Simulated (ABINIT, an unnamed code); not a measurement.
# ScGa3 (Pm-3m): phonons and their coupling to the electrons, part 5 of 6

Wanted: the coupling constant λ of ScGa3 (Pm-3m) at ambient pressure.

ABINIT 10.8.3; DFT PBEsol, scalar-relativistic, plane waves, PseudoDojo norm-conserving pseudopotentials.

So far, electron-phonon coupling constant: step 10 (electron-phonon sums) 0.505. Also logarithmic mean frequency weighted by the coupling (K): step 10 224. The relaxed cell has a = 4.054 Å (conventional setting).

## Step 11: Electron-phonon sums

The same sum with Gaussians of 0.14 eV shows how far λ hangs on the way of summing.

The input, eph.abi:

```
# electron-phonon driver
optdriver 7
eph_task 1
getwfk_filepath "nscfo_WFK"
getddb_filepath "all_DDB"
getdvdb_filepath "all_DVDB"
ddb_ngqpt 2 2 2
eph_intmeth 1
eph_fsmear 0.005
eph_fsewin 0.15
symdynmat 0
dipdip 0
dipquad 0
quadquad 0
ph_ngqpt 12 12 12
ph_nqshift 1
ph_qshift 0.0 0.0 0.0
ph_intmeth 1
ph_smear 3.0 meV
ph_ndivsm 8
ph_nqpath 6
ph_qpath 
    0.0 0.0 0.0
    0.0 0.5 0.0
    0.5 0.5 0.0
    0.0 0.0 0.0
    0.5 0.5 0.5
    0.0 0.5 0.0
prtphdos 0

# basis, mesh and filling
ecut 36.0
ngkpt 12 12 12
nshiftk 1
shiftk 0.0 0.0 0.0
istwfk *1
occopt 7
tsmear 0.01
nband 35
nstep 100
diemac 1000000.0
prtebands 0
prtgsr 0

# cell and atoms
acell 7.660117589 7.660117589 7.660117589
rprim 
    1.0 0.0 0.0
    0.0 1.0 0.0
    0.0 0.0 1.0
ntypat 2
znucl 21 31
natom 4
typat 1 2 2 2
xred 
    0.0 0.0 0.0
    0.0 0.5 0.5
    0.5 0.0 0.5
    0.5 0.5 0.0
pp_dirpath "./pseudo"
pseudos "Sc.upf, Ga.upf"
```

The run is started by

```sh
OMP_NUM_THREADS=1 mpirun -n 16 abinit eph.abi > eph.log
```

eph.abo, the main output file:

```text
[banners, grids, parts of the stress and lines that vanish by symmetry left out]
- input  file    -> eph.abi
- output file    -> eph.abo
- root for input  files -> ephi
- root for output files -> epho

 Symmetries : space group Pm -3 m (#221); Bravais cP (primitive cubic)
================================================================================
 Values of the parameters that define the memory need of the present run
     intxc =       0    ionmov =       0      iscf =       7    lmnmax =       6
     lnmax =       6     mgfft =      45  mpssoang =       3    mqgrid =    3001
     natom =       4  nloc_mem =       1    nspden =       1   nspinor =       1
    nsppol =       1      nsym =      48    n1xccc =    2501    ntypat =       2
    occopt =       7   xclevel =       2
-    mband =          35        mffmem =           1         mkmem =           6
       mpw =        4697          nfft =       91125          nkpt =          84
================================================================================
================================================================================

--------------------------------------------------------------------------------
------------- Echo of variables that govern the present computation ------------
--------------------------------------------------------------------------------
-
- outvars: echo of selected default values
-   iomode0 =  0 , fftalg0 =312 , wfoptalg0 =  0
-
- outvars: echo of global parameters not present in the input file
-  max_nthreads =    1
-
 -outvars: echo values of preprocessed input variables --------
            acell      7.6601175890E+00  7.6601175890E+00  7.6601175890E+00 Bohr
              amu      4.49559100E+01  6.97230000E+01
        ddb_ngqpt        2    2    2
           dipdip           0
          dipquad           0
             ecut      3.60000000E+01 Hartree
       eph_fsewin      1.50000000E-01 Hartree
       eph_fsmear      5.00000000E-03 Hartree
      eph_intmeth           1
-          fftalg         312
           istwfk        1    0    0    0    0    0    1    0    0    0
                         0    0    0    0    0    0    0    0    0    0
                         0    0    0    0    0    0    0    1    0    0
                         0    0    0    0    0    0    0    0    0    0
                         0    0    0    0    0    0    0    0    0    0
                       outvar_i_n : Printing only first  50 k-points.
              ixc     -116133
              kpt      0.00000000E+00  0.00000000E+00  0.00000000E+00
                       8.33333333E-02  0.00000000E+00  0.00000000E+00
                       1.66666667E-01  0.00000000E+00  0.00000000E+00
                       2.50000000E-01  0.00000000E+00  0.00000000E+00
                       [...]
                       outvar_i_n : Printing only first  50 k-points.
         kptrlatt       12    0    0      0   12    0      0    0   12
          kptrlen      9.19214111E+01
P           mkmem           6
            natom           4
            nband          35
            ngfft          45      45      45
             nkpt          84
            nstep         100
             nsym          48
           ntypat           2
              occ      2.000000  2.000000  2.000000  2.000000  2.000000  2.000000
                       2.000000  2.000000  2.000000  2.000000  2.000000  2.000000
                       2.000000  2.000000  2.000000  2.000000  2.000000  2.000000
                       2.000000  2.000000  2.000000  2.000000  2.000000  2.000000
                       [...]
                       prtocc : prtvol=0, do not print more k-points.
           occopt           7
        optdriver           7
       ph_intmeth        1
        ph_ndivsm           8
         ph_ngqpt       12   12   12
        ph_nqpath           6
         ph_smear      1.10247967E-04 Hartree
        prtebands           0
           prtgsr           0
         prtphdos           0
         quadquad           0
          spgroup         221
        symdynmat        0
           symrel      1  0  0   0  1  0   0  0  1      -1  0  0   0 -1  0   0  0 -1
                      -1  0  0   0  1  0   0  0 -1       1  0  0   0 -1  0   0  0  1
                      -1  0  0   0 -1  0   0  0  1       1  0  0   0  1  0   0  0 -1
                       1  0  0   0 -1  0   0  0 -1      -1  0  0   0  1  0   0  0  1
                       [...]
            typat      1  2  2  2
              wtk        0.00058    0.00347    0.00347    0.00347    0.00347    0.00347
                         0.00174    0.00694    0.01389    0.01389    0.01389    0.01389
                         0.00694    0.00694    0.01389    0.01389    0.01389    0.00694
                         0.00694    0.01389    0.01389    0.00694    0.00694    0.01389
                       [...]
                       outvars : Printing only first  50 k-points.
           xangst      0.0000000000E+00  0.0000000000E+00  0.0000000000E+00
                       0.0000000000E+00  2.0267798291E+00  2.0267798291E+00
                       2.0267798291E+00  0.0000000000E+00  2.0267798291E+00
                       2.0267798291E+00  2.0267798291E+00  0.0000000000E+00
            xcart      0.0000000000E+00  0.0000000000E+00  0.0000000000E+00
                       0.0000000000E+00  3.8300587945E+00  3.8300587945E+00
                       3.8300587945E+00  0.0000000000E+00  3.8300587945E+00
                       3.8300587945E+00  3.8300587945E+00  0.0000000000E+00
             xred      0.0000000000E+00  0.0000000000E+00  0.0000000000E+00
                       0.0000000000E+00  5.0000000000E-01  5.0000000000E-01
                       5.0000000000E-01  0.0000000000E+00  5.0000000000E-01
                       5.0000000000E-01  5.0000000000E-01  0.0000000000E+00
            znucl       21.00000   31.00000

================================================================================

 chkinp: Checking input parameters for consistency.

================================================================================
== DATASET  1 ==================================================================
-   mpi_nproc: 16, omp_nthreads: 1 (-1 if OMP is not activated)

--- !DatasetInfo
iteration_state: {dtset: 1, }
dimensions: {natom: 4, nkpt: 84, mband: 35, nsppol: 1, nspinor: 1, nspden: 1, mpw: 4697, }
cutoff_energies: {ecut:  36.0, pawecutdg:  -1.0, }
electrons: {nelect:   5.00000000E+01, charge:   0.00000000E+00, occopt:   7.00000000E+00, tsmear:   1.00000000E-02, }
meta: {optdriver: 7, eph_task: 1, }
...

 mkfilename: getwfk from: nscfo_WFK

 mkfilename: getddb from: all_DDB

 mkfilename: getdvdb from: all_DVDB

- Reading GS states from WFK file: nscfo_WFK
- Reading DDB from file: all_DDB
- Reading DVDB from file: all_DVDB

  ==== Info on the Cryst% object ====
 Real(R)+Recip(G) space primitive vectors, cartesian coordinates (Bohr,Bohr^-1):
 R(1)=  7.6601176  0.0000000  0.0000000  G(1)=  0.1305463  0.0000000  0.0000000
 R(2)=  0.0000000  7.6601176  0.0000000  G(2)=  0.0000000  0.1305463  0.0000000
 R(3)=  0.0000000  0.0000000  7.6601176  G(3)=  0.0000000  0.0000000  0.1305463
 Unit cell volume ucvol=  4.4947580E+02 bohr^3
 Angles (23,13,12)=  9.00000000E+01  9.00000000E+01  9.00000000E+01 degrees
 Time-reversal symmetry is present
 Reduced atomic positions [iatom, xred, symbol]:
    1)    0.0000000  0.0000000  0.0000000  Sc
    2)    0.0000000  0.5000000  0.5000000  Ga
    3)    0.5000000  0.0000000  0.5000000  Ga
    4)    0.5000000  0.5000000  0.0000000  Ga

 DDB file with 4 blocks has been read.
- Cannot find dielectric tensor and Born effective charges in DDB file: all_DDB
 Values initialized with zeros.
- Cannot find quadrupole tensor in DDB file: all_DDB
 Values initialized with zeros.
       Homogeneous q point set in the B.Z.
 Grid q points  :        8
  1)   0.00000000E+00  0.00000000E+00  0.00000000E+00
  2)   5.00000000E-01  0.00000000E+00  0.00000000E+00
  3)   0.00000000E+00  5.00000000E-01  0.00000000E+00
  4)   5.00000000E-01  5.00000000E-01  0.00000000E+00
  5)   0.00000000E+00  0.00000000E+00  5.00000000E-01
  6)   5.00000000E-01  0.00000000E+00  5.00000000E-01
  7)   0.00000000E+00  5.00000000E-01  5.00000000E-01
  8)   5.00000000E-01  5.00000000E-01  5.00000000E-01

 The interatomic forces have been obtained

--- Pseudopotential description ------------------------------------------------
- pspini: atom type   1  psp file is ./pseudo/Sc.upf

- pspini: atom type   2  psp file is ./pseudo/Ga.upf

   4.35594417E+03                                ecore*ucvol(ha*bohr**3)
--------------------------------------------------------------------------------

 Linear tetrahedron method.
 Mesh step:  10.0 (meV) with npts: 6569
 From emin: -45.2 to emax:  20.4 (eV)
 Number of k-points in the IBZ: 84
 Fermi level:   7.88962827E+00 (eV)
 Total electron DOS at Fermi level in states/eV:   1.84154019E+00
 Total number of electrons at eF:   50.0

- Writing electron DOS to file: epho_EDOS

 ==== Fermi surface info ====
 FS integration done with gaussian method and broadening:  0.1 (meV)
 Total number of k-points in the full mesh: 1728
 For spin: 1
    Number of BZ k-points close to the Fermi surface: 1728 [100.0 %]
    Maximum number of bands crossing the Fermi level: 12
    min band: 21
    Max band: 32

 q-point =    0.000000E+00    0.000000E+00    0.000000E+00
 Mode number    Frequency (Ha)  Linewidth (Ha)  Lambda(q,n)
    1        0.000000E+00    0.000000E+00    0.000000E+00
    2        0.000000E+00    0.000000E+00    0.000000E+00
    3        0.000000E+00    0.000000E+00    0.000000E+00
    4        6.110275E-04    1.323616E-07    2.251950E-03
    5        6.110275E-04    1.323616E-07    2.251950E-03
    6        6.110275E-04    1.323616E-07    2.251950E-03
    7        6.134582E-04    1.745365E-08    2.946012E-04
    8        6.134582E-04    1.745365E-08    2.946012E-04
    9        6.134582E-04    1.745365E-08    2.946012E-04
   10        1.162166E-03    2.968600E-09    1.396156E-05
   11        1.162166E-03    2.968600E-09    1.396156E-05
   12        1.162166E-03    2.968600E-09    1.396156E-05

 q-point =    5.000000E-01    0.000000E+00    0.000000E+00
 Mode number    Frequency (Ha)  Linewidth (Ha)  Lambda(q,n)
    1        4.450087E-04    4.008065E-07    1.285630E-02
    2        4.450087E-04    4.008065E-07    1.285630E-02
[...]
q-point =    5.000000E-01    5.000000E-01    0.000000E+00
 Mode number    Frequency (Ha)  Linewidth (Ha)  Lambda(q,n)
[...]
q-point =    5.000000E-01    5.000000E-01    5.000000E-01
 Mode number    Frequency (Ha)  Linewidth (Ha)  Lambda(q,n)
[...]
6        5.655981E-04    1.063624E-07    2.111982E-03
    7        5.655981E-04    1.063624E-07    2.111982E-03
    8        5.655981E-04    1.063624E-07    2.111982E-03
    9        7.712177E-04    3.247723E-06    3.468512E-02
   10        1.177458E-03    1.376499E-06    6.306717E-03
   11        1.177458E-03    1.376499E-06    6.306717E-03
   12        1.177458E-03    1.376499E-06    6.306717E-03

 lambda=   0.3563

== END DATASET(S) ==============================================================
================================================================================

 -outvars: echo values of variables after computation
            acell      7.6601175890E+00  7.6601175890E+00  7.6601175890E+00 Bohr
           etotal      0.0000000000E+00
            fcart      0.0000000000E+00  0.0000000000E+00  0.0000000000E+00
           strten      0.0000000000E+00  0.0000000000E+00  0.0000000000E+00
================================================================================
```

Numbers from this step:

```yaml
electron_phonon_coupling_constant: 0.3563
logarithmic_mean_frequency_weighted_by_the_coupling: 223.1 K
```

Couplings of single modes at the solved wavevectors; frequencies and widths converted from Hartree. Mode couplings, the first 40 of 45 rows:

```tsv
q (fractions)	mode	frequency (cm⁻¹)	lambda	linewidth (GHz)
0 0 0	4	134.1	0.0023	0.87
0 0 0	5	134.1	0.0023	0.87
0 0 0	6	134.1	0.0023	0.87
0 0 0	7	134.6	3.00e-4	0.11
0 0 0	8	134.6	3.00e-4	0.11
0 0 0	9	134.6	3.00e-4	0.11
0 0 0	10	255.1	0	0.02
0 0 0	11	255.1	0	0.02
0 0 0	12	255.1	0	0.02
0.5 0 0	1	97.7	0.0129	2.64
0.5 0 0	2	97.7	0.0129	2.64
0.5 0 0	3	104.5	0.0406	9.52
0.5 0 0	4	104.5	0.0406	9.52
0.5 0 0	5	130.5	0.0141	5.16
0.5 0 0	6	151.8	0.0418	20.72
0.5 0 0	7	158.5	0.0219	11.86
0.5 0 0	8	158.5	0.0219	11.86
0.5 0 0	9	159.2	0.0346	18.88
0.5 0 0	10	209.1	0.0827	77.76
0.5 0 0	11	240.9	0.0402	50.13
0.5 0 0	12	240.9	0.0402	50.13
0.5 0.5 0	1	82.7	0.0022	0.32
0.5 0.5 0	2	119.9	0.0084	2.6
0.5 0.5 0	3	125.3	0.007	2.36
0.5 0.5 0	4	126	0.0175	5.99
0.5 0.5 0	5	126	0.0175	5.99
0.5 0.5 0	6	143.3	0.0477	21.06
0.5 0.5 0	7	143.3	0.0477	21.06
0.5 0.5 0	8	146.5	0.1791	82.69
0.5 0.5 0	9	184	0.0691	50.3
0.5 0.5 0	10	221.2	0.0271	28.53
0.5 0.5 0	11	240.3	0.0307	38.06
0.5 0.5 0	12	240.3	0.0307	38.06
0.5 0.5 0.5	1	58.2	0.0548	3.99
0.5 0.5 0.5	2	58.2	0.0548	3.99
0.5 0.5 0.5	3	123.6	0.002	0.67
0.5 0.5 0.5	4	123.6	0.002	0.67
0.5 0.5 0.5	5	123.6	0.002	0.67
0.5 0.5 0.5	6	124.1	0.0021	0.7
0.5 0.5 0.5	7	124.1	0.0021	0.7
```

The run also writes an interpolated α²F; it is smeared by 3 meV, which distorts soft spectra, and is not used here.

λ sums to 0.36 on the q mesh, where the acoustic modes at Γ count as zero, against 0.51 by tetrahedra; the strongest single coupling, 0.18, is that of mode 8 at q = (0.5 0.5 0).

## Step 12: Electron-phonon sums

The same sum with Gaussians of 0.27 eV shows how far λ hangs on the way of summing.

eph.abi: that of step 11 with these lines changed.

```diff
@@ -8,3 +8,3 @@
 eph_intmeth 1
-eph_fsmear 0.005
+eph_fsmear 0.01
 eph_fsewin 0.15
```

eph.abo, the main output file:

```text
[banners, grids, parts of the stress and lines that vanish by symmetry left out]
- input  file    -> eph.abi
- output file    -> eph.abo
- root for input  files -> ephi
[...]
Symmetries : space group Pm -3 m (#221); Bravais cP (primitive cubic)
[...]
mpw =        4697          nfft =       91125          nkpt =          84
[...]
== DATASET  1 ==================================================================
[...]
cutoff_energies: {ecut:  36.0, pawecutdg:  -1.0, }
[...]
Total number of k-points in the full mesh: 1728
[...]
lambda=   0.3233
[...]
fcart      0.0000000000E+00  0.0000000000E+00  0.0000000000E+00
           strten      0.0000000000E+00  0.0000000000E+00  0.0000000000E+00
================================================================================

[key lines of the parts left out:]
Fermi level:   7.88962827E+00 (eV)
```

Read from the output:

| Quantity | Value |
| --- | --- |
| electron-phonon coupling constant | 0.3233 |
| logarithmic mean frequency weighted by the coupling | 218.1 K |

Couplings of single modes at the solved wavevectors; frequencies and widths converted from Hartree. Mode couplings, the first 40 of 45 rows:

```tsv
q (fractions)	mode	frequency (cm⁻¹)	lambda	linewidth (GHz)
0 0 0	4	134.1	0.0052	2.02
0 0 0	5	134.1	0.0052	2.02
0 0 0	6	134.1	0.0052	2.02
0 0 0	7	134.6	0.0027	1.03
0 0 0	8	134.6	0.0027	1.03
0 0 0	9	134.6	0.0027	1.03
0 0 0	10	255.1	5.00e-4	0.69
0 0 0	11	255.1	5.00e-4	0.69
0 0 0	12	255.1	5.00e-4	0.69
0.5 0 0	1	97.7	0.013	2.66
0.5 0 0	2	97.7	0.013	2.66
0.5 0 0	3	104.5	0.04	9.38
0.5 0 0	4	104.5	0.04	9.38
0.5 0 0	5	130.5	0.0125	4.58
0.5 0 0	6	151.8	0.0409	20.26
0.5 0 0	7	158.5	0.0218	11.77
0.5 0 0	8	158.5	0.0218	11.77
0.5 0 0	9	159.2	0.0254	13.84
0.5 0 0	10	209.1	0.0663	62.28
0.5 0 0	11	240.9	0.0407	50.8
0.5 0 0	12	240.9	0.0407	50.8
0.5 0.5 0	1	82.7	0.0072	1.05
0.5 0.5 0	2	119.9	0.0092	2.83
0.5 0.5 0	3	125.3	0.0111	3.76
0.5 0.5 0	4	126	0.0156	5.33
0.5 0.5 0	5	126	0.0156	5.33
0.5 0.5 0	6	143.3	0.038	16.77
0.5 0.5 0	7	143.3	0.038	16.77
0.5 0.5 0	8	146.5	0.1277	58.96
0.5 0.5 0	9	184	0.0458	33.34
0.5 0.5 0	10	221.2	0.029	30.51
0.5 0.5 0	11	240.3	0.026	32.29
0.5 0.5 0	12	240.3	0.026	32.29
0.5 0.5 0.5	1	58.2	0.0751	5.47
0.5 0.5 0.5	2	58.2	0.0751	5.47
0.5 0.5 0.5	3	123.6	0.0046	1.52
0.5 0.5 0.5	4	123.6	0.0046	1.52
0.5 0.5 0.5	5	123.6	0.0046	1.52
0.5 0.5 0.5	6	124.1	0.006	1.98
0.5 0.5 0.5	7	124.1	0.006	1.98
```

The run also writes an interpolated α²F; it is smeared by 3 meV, which distorts soft spectra, and is not used here.

λ sums to 0.32 on the q mesh, where the acoustic modes at Γ count as zero, against 0.51 by tetrahedra; the strongest single coupling, 0.13, is that of mode 8 at q = (0.5 0.5 0).

## Step 13: The ways of summing compared

On a dense enough mesh, tetrahedra and narrow Gaussians give the same coupling.

λ by way of summing:

```tsv
Fermi-surface sums	lambda (q mesh)	ω_log (K)
tetrahedra	0.5054	224.2
Gaussian 0.005 Ha	0.3563	223.1
Gaussian 0.01 Ha	0.3233	218.1
```

An estimate of Tc was made after this but is left out: it hangs exponentially on λ, which these sums or this cell don't settle.

On the q mesh λ spans 0.32 to 0.51, so the value hangs on the way of summing and is not settled.

(Part 5 of 6 ends here.)

[Host names and launcher messages were left out of these logs when they were recorded.]

[Logs are printed without paths, hosts, clocks, repeated set-up lines and the standing remarks that a program may print on its own settings, such as how far it seeks lower states.]

[Hosts, paths, dates, database ids (printed as entryN), source tags and the programs' standing remarks are cut or masked in the printed files.]
